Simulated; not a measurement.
# H_F (0) in a 54-atom cell of LiF (Fm-3m), part 2 of 2

Wanted: the geometry of H_F at charge 0 in LiF (Fm-3m), and the states that it brings. We take a cell of 54 host atoms with 1 F taken out and 1 H put in.

Plane-wave PAW DFT, LDA; relaxation and single points of a defect supercell.

So far: The starting structure; Geometry, LDA.

**3. Single point**

Level of this step: plane-wave PAW DFT, LDA; single point of a neutral defect supercell on the structure relaxed with LDA.

This run also reports how far each state near the gap is spread.

q0.point/input.yaml reads:

```yaml
crystal:
  checkpoint: "../q0.relax_smeared.run"
  host: checkpoint
basis:
  ecutwfc: 420
  xc_grid: 2
hamiltonian:
  xc: lda
kpoints:
  mp_grid: { grid: [1, 1, 1] }
scf:
  occupations: { method: fermi_dirac, width: 0.01 }
  max_iter: 60
output:
  forces: true
  eigenvalues: true
  charged_corrections:
    epsilon: 2.09
    static_epsilon: 9.0
    defect_position: [0.5, 0.5, 0.5]
  eigenstates: { localisation: true }
  populations: true
  band_densities: [{ bands: [v1, v1] }, { bands: [c1, c1] }]
  write_density: true
  write_potential: true
  volumetric_format: npy
checkpoint:
  write: "../q0.point.run"
  compress: false
  write_wavefunctions: false
  write_every: 100000
```

The run is started by

```console
dft run input.yaml --threads 4 --pin off --max-ram 7536MiB --backend cpu --events-out ev --progress --plain --runs-dir out
```

Numbers of over 12 decimals in the logs are rounded to 6 here.

Log:

```text
[...]
crystal.checkpoint: the structure is that of <dir>, a `relax` run, at its step 4: its result, under lda at a charge of 0 e; 54 atoms read, 0 with a starting moment; no density is read with it (checkpoint.read); crystal.structure_sha256 for this input is
[...]
Crystal: 54 atoms, lattice volume = 403.146 Å³
Basis set: ecut = 420 eV, 7799 PW (Γ), exchange–correlation on 120×120×120 points (8 copies of the dense FFT grid, shifted against one another)
Bands: 186, of which v1, the nominal top of the filled ones, is band 132 counted from 1 (131 counted from 0)
Symmetry: 1 space group operations
[...]
k-points: 1
[...]
SCF iter   1: F=—  HF=-26184.174798 eV  |F-HF|=—  |Δ(HF+E_count)|=         —  Δρ=2.13e-2  dr2=1.20e0  ethr=1.77e-3  ⟨swp⟩=6.0  Hψ=779  notcnv=0  defer=13
[...]
SCF iter   7: F=-26183.667360 eV  HF=-26183.667360 eV  |F-HF|=4.63e-9  |Δ(HF+E_count)|=   2.25e-7  Δρ=3.97e-6  dr2=4.85e-8  ethr=3.79e-11  ⟨swp⟩=26.0  Hψ=1619  notcnv=0
SCF 1 converged in 7 iterations: F = -26183.667360 eV  dr2 = 4.85e-8
[...]
SCF converged after 7 iterations
Free energy (F): -26183.667360 eV
[...]
Internal energy: -26183.667360 eV  (E = F + TS)
E sigma→0 (E₀):  -26183.667360 eV
Fermi energy:    7.238866 eV
[...]
--- Forces (eV/Å), atoms counted from 1 ---
  atom   1  Li     0.00094079     0.00088004     0.00336968
  atom   2  F     -0.00116565     0.00049242     0.00283944
  [... 25 atoms left out ...]
  atom  28  H     -0.00254338     0.00024513     0.00326868
  atom  29  Li    -0.00386101     0.00080964    -0.00288883
  [... 3 atoms left out ...]
  atom  33  Li    -0.00231821    -0.00263979    -0.00364182
  [... 1 atom left out ...]
  atom  35  Li     0.00328793     0.00144826    -0.00443283
  [... 4 atoms left out ...]
  atom  40  F     -0.00007008     0.00308713     0.00087609
  [... 3 atoms left out ...]
  atom  44  F      0.00291852     0.00106952     0.00308439
  atom  45  Li    -0.00348035    -0.00148670    -0.00034932
  atom  46  F      0.00093903     0.00120392     0.00299654
  atom  47  Li     0.00132164     0.00066049    -0.00556006
  [... 3 atoms left out ...]
  atom  51  Li     0.00098372    -0.00138086    -0.00215671
  [... 3 atoms left out ...]
  max |Σ_I F_I| component: 1.91e-6 eV/Å
--- Band table (eV) ---
[...]
--- Löwdin populations: 54 sites ---
  site symbol       q [e]
     0     Li      2.2344
     1      F      7.7055
  [... 25 atoms left out ...]
    27      H      1.5500
    28     Li      2.2560
  [... 3 atoms left out ...]
    32     Li      2.2560
  [... 1 atom left out ...]
    34     Li      2.2561
  [... 4 atoms left out ...]
    39      F      7.7063
  [... 3 atoms left out ...]
    43      F      7.7063
    44     Li      2.2560
    45      F      7.7063
    46     Li      2.2560
  [... 3 atoms left out ...]
    50     Li      2.2560
  [... 3 atoms left out ...]
  spilling = 0.006310 (of n_electrons = 264.000000)
--- Band densities, each state counted as filled ---
  window                                       electrons  max residual (eV)  cut levels
  bands: [v1, v1]                               2.000000             2.4e-9           0
  bands: [c1, c1]                               2.000000             3.9e-4           0
```

Elapsed: 1.9 s, on 4 threads of Intel Xeon Platinum 8488C (Sapphire Rapids), shared host; peak memory 0.56 GiB; 5.9 s of CPU time.

The column dr2 measures how far the density is from self-consistency, as an energy; F and HF (Harris–Foulkes) agree once it is small.

States next to the filling edge at the first k-point, on the run's own zero (eigenstates.tsv). The participation number counts the atoms that a state is spread over, of 54; bands count from 0.

| spin | band | energy (eV) | occupation | participation | largest share on | share |
| --- | --- | --- | --- | --- | --- | --- |
| both | 126 | 1.015 | 2.00 | 14.9 | F48 | 0.13 |
| both | 127 | 1.016 | 2.00 | 14.2 | F36 | 0.14 |
| both | 128 | 1.184 | 2.00 | 25.8 | F6 | 0.05 |
| both | 129 | 1.184 | 2.00 | 25.7 | F38 | 0.05 |
| both | 130 | 1.184 | 2.00 | 25.5 | F38 | 0.05 |
| both | 131 | 3.435 | 2.00 | 2.3 | H28 | 0.65 |
| both | 132 | 11.042 | 0.00 | 50.4 | Li1 | 0.03 |
| both | 133 | 11.889 | 0.00 | 33.4 | H28 | 0.08 |
| both | 134 | 11.889 | 0.00 | 33.5 | H28 | 0.08 |
| both | 135 | 11.890 | 0.00 | 33.5 | H28 | 0.08 |
| both | 136 | 12.173 | 0.00 | 34.4 | F8 | 0.04 |

Under LDA at the zone centre alone, the highest filled state is spread over 2 of 54 atoms, and the lowest empty one, 7.61 eV above it, is spread over 50 of 54 atoms.

Löwdin populations of the atoms near the centre, and their excess over far atoms of the same element, which can also hold differences between inequivalent host sites (the log counts sites from 0):

| atom | distance from the centre (Å) | electrons | excess |
| --- | --- | --- | --- |
| H28 | 0.01 | 1.550 | - |
| Li45 | 1.96 | 2.256 | 0.023 |
| Li47 | 1.96 | 2.256 | 0.023 |
| Li51 | 1.97 | 2.256 | 0.023 |
| Li29 | 1.97 | 2.256 | 0.023 |
| Li35 | 1.97 | 2.256 | 0.023 |
| Li33 | 1.97 | 2.256 | 0.023 |
| F40 | 2.76 | 7.706 | 0.001 |

Smooth density of the highest filled band in the ac plane at fractional y = 0.500, through the centre, with atoms of F and H within 0.45 Å of it.

Ten steps, logarithmic in the rise over the least value, from '0' (0.0 Å⁻³) to '9' (1.3 Å⁻³), each cell a mean:
```
00000000000000000000000
00100000000100000000000
00220000000210000000000
00023100001320000000000
00013300001330000000000
00001100000010000000000
00000001121100000000000
00000002333320000000000
00000012455542100000000
00000012467764200000000
00123102468986410132100
00133301357997531033210
00000100246787531011000
00000000124566532000000
00000000002344431000000
00000000000122221000000
00000000000001100000000
00000000001310000131000
00000000000330000133000
00000000001310000002200
00000000000110000000210
00000000000000000000000
00000000000000000000000
```
Columns run along a (8.3 Å), rows up along c (8.3 Å). Atoms in or near the plane, at fractional coordinates: F at (0.17, 0.17), F at (0.17, 0.50), F at (0.17, 0.83), F at (0.50, 0.17), H at (0.50, 0.50), F at (0.50, 0.83), F at (0.83, 0.17), F at (0.83, 0.50), F at (0.83, 0.83).

Smooth density of the lowest empty band in the ac plane at fractional y = 0.500, through the centre, with atoms of F and H within 0.45 Å of it.

Values in units of 1e-2 Å⁻³, 12 rows by 16 columns, each cell a mean:
```
0.2 0.1 0.2 0.4 0.7 0.5 0.2 0.2 0.2 0.4 0.5 0.3 0.2 0.3 0.4 0.4
0.3 0.6 3.4 0.7 0.3 0.5 0.1 1.8 2.7 0.2 0.5 0.2 1.2 3.5 0.6 0.4
0.6 0.3 0.5 0.4 0.1 0.2 0.1 0.1 0.7 0.2 0.4 0.6 0.3 1.8 1.0 0.2
0.6 0.6 0.4 0.1 0.0 0.0 0.0 0.0 0.0 0.1 0.4 0.6 0.6 0.4 0.3 0.4
0.3 0.2 0.2 0.2 0.1 0.0 0.1 0.1 0.0 0.0 0.2 0.2 0.2 0.2 0.4 0.5
0.2 0.6 2.8 0.4 0.0 0.0 0.1 0.8 0.9 0.1 0.0 0.0 0.3 2.6 0.8 0.2
0.3 0.2 1.2 0.7 0.0 0.1 0.0 0.2 0.7 0.3 0.0 0.0 0.1 0.9 1.0 0.1
0.5 0.5 0.4 0.3 0.3 0.3 0.1 0.0 0.0 0.0 0.0 0.0 0.2 0.3 0.3 0.4
0.4 0.2 0.2 0.4 0.7 0.5 0.1 0.0 0.0 0.1 0.1 0.0 0.1 0.2 0.5 0.7
0.4 0.4 3.4 1.4 0.3 0.5 0.1 1.4 1.0 0.1 0.3 0.1 0.3 1.7 0.5 0.4
0.5 0.3 1.2 1.7 0.1 0.4 0.3 0.7 2.3 0.3 0.4 0.5 0.3 1.8 1.4 0.1
0.3 0.4 0.4 0.3 0.4 0.5 0.4 0.3 0.2 0.2 0.4 0.7 0.6 0.4 0.2 0.2
```
Columns run along a (8.3 Å), rows up along c (8.3 Å). Atoms in or near the plane, at fractional coordinates: F at (0.17, 0.17), F at (0.17, 0.50), F at (0.17, 0.83), F at (0.50, 0.17), H at (0.50, 0.50), F at (0.50, 0.83), F at (0.83, 0.17), F at (0.83, 0.50), F at (0.83, 0.83).

Electrostatic potential energy in the ac plane at fractional y = 0.500, through the centre, with atoms of F and H within 0.45 Å of it. With pseudopotentials it is smooth inside the atoms' cores, unlike the true potential.

Ten even steps from '0' (-41 eV) to '9' (8 eV), each cell a mean:
```
99999999999999999999999
99668999986699999767999
98312899972149999511699
99400399982006999610179
99830289996104999941169
99986599999857999996589
99999999999999999999999
99999999999999999999999
99999999999999999999999
99547999999999999645999
99301699997379999500499
99500299998139999810179
99951289999879999962269
99998799999999999998799
99999999999999999999999
99999999999999999999999
99889999998999999989999
99324999972269999523899
99300499981017999500289
99710289995004999830169
99973489999535999984379
99999999999999999999999
99999999999999999999999
```
Columns run along a (8.3 Å; values clipped at the 3rd and 97th percentile), rows up along c (8.3 Å). Atoms in or near the plane, at fractional coordinates: F at (0.17, 0.17), F at (0.17, 0.50), F at (0.17, 0.83), F at (0.50, 0.17), H at (0.50, 0.50), F at (0.50, 0.83), F at (0.83, 0.17), F at (0.83, 0.50), F at (0.83, 0.83).

From the caveats of place-levels on the LDA run of this state at the zone centre alone, each cut to its opening words:

- charge 0: its only k-point is the zone centre, where a defect's energies can be off by tenths of an eV or more

**4. Summary of results**

```json
{"charge": "0", "total moment": "none, the run has no spin polarisation", "energy gained in the first finished relaxation of this state as set up": "0.40 eV, from the randomly displaced start", "largest displacement from the ideal sites": "0.01 Å", "neighbours of H28": "Li 1.97, Li 1.97, Li 1.97, Li 1.97, Li 1.97, Li 1.97 Å", "move of H28 off its site": "0.00 Å", "highest filled state at the first k-point": "spread over 2 of 54 atoms", "lowest empty state at the first k-point": "7.61 eV above it, spread over 50 of 54 atoms"}
```

**Reading.** At charge 0 the cell relaxes by 0.40 eV from its start (a figure that depends in part on that start) in its first finished relaxation; after the last one (LDA) atoms stand up to 0.01 Å from the ideal sites; at the first k-point the highest filled state is spread over 2 of 54 atoms and the lowest empty one lies 7.61 eV above it. place-levels (LDA) holds charge 0 at 0 μB. The energy fell by 0.405 eV from the randomly displaced start; against the sites as typed, Li51 ends farthest off, by 0.01 Å, once the mean shift is taken out. Limits: sampling at the zone centre alone can move energies of charged and open-shell states by tenths of an eV or more in cells of this size; the images are only 8.3 Å apart; LDA makes the gap too small and tends to spread out bound carriers.

[Logs are printed without paths, hosts, clocks, repeated set-up lines and the standing remarks that a program may print on its own settings, such as how far it seeks lower states.]

[Hosts, paths, dates, database ids (printed as entryN), source tags and the programs' standing remarks are cut or masked in the printed files.]

[A defect's name tells the site on which it was built; relaxed atoms can leave that site.]

[For some hosts the program warned that the k-mesh of the response run may be too coarse for force constants and the static dielectric constant; such warnings are not shown here.]
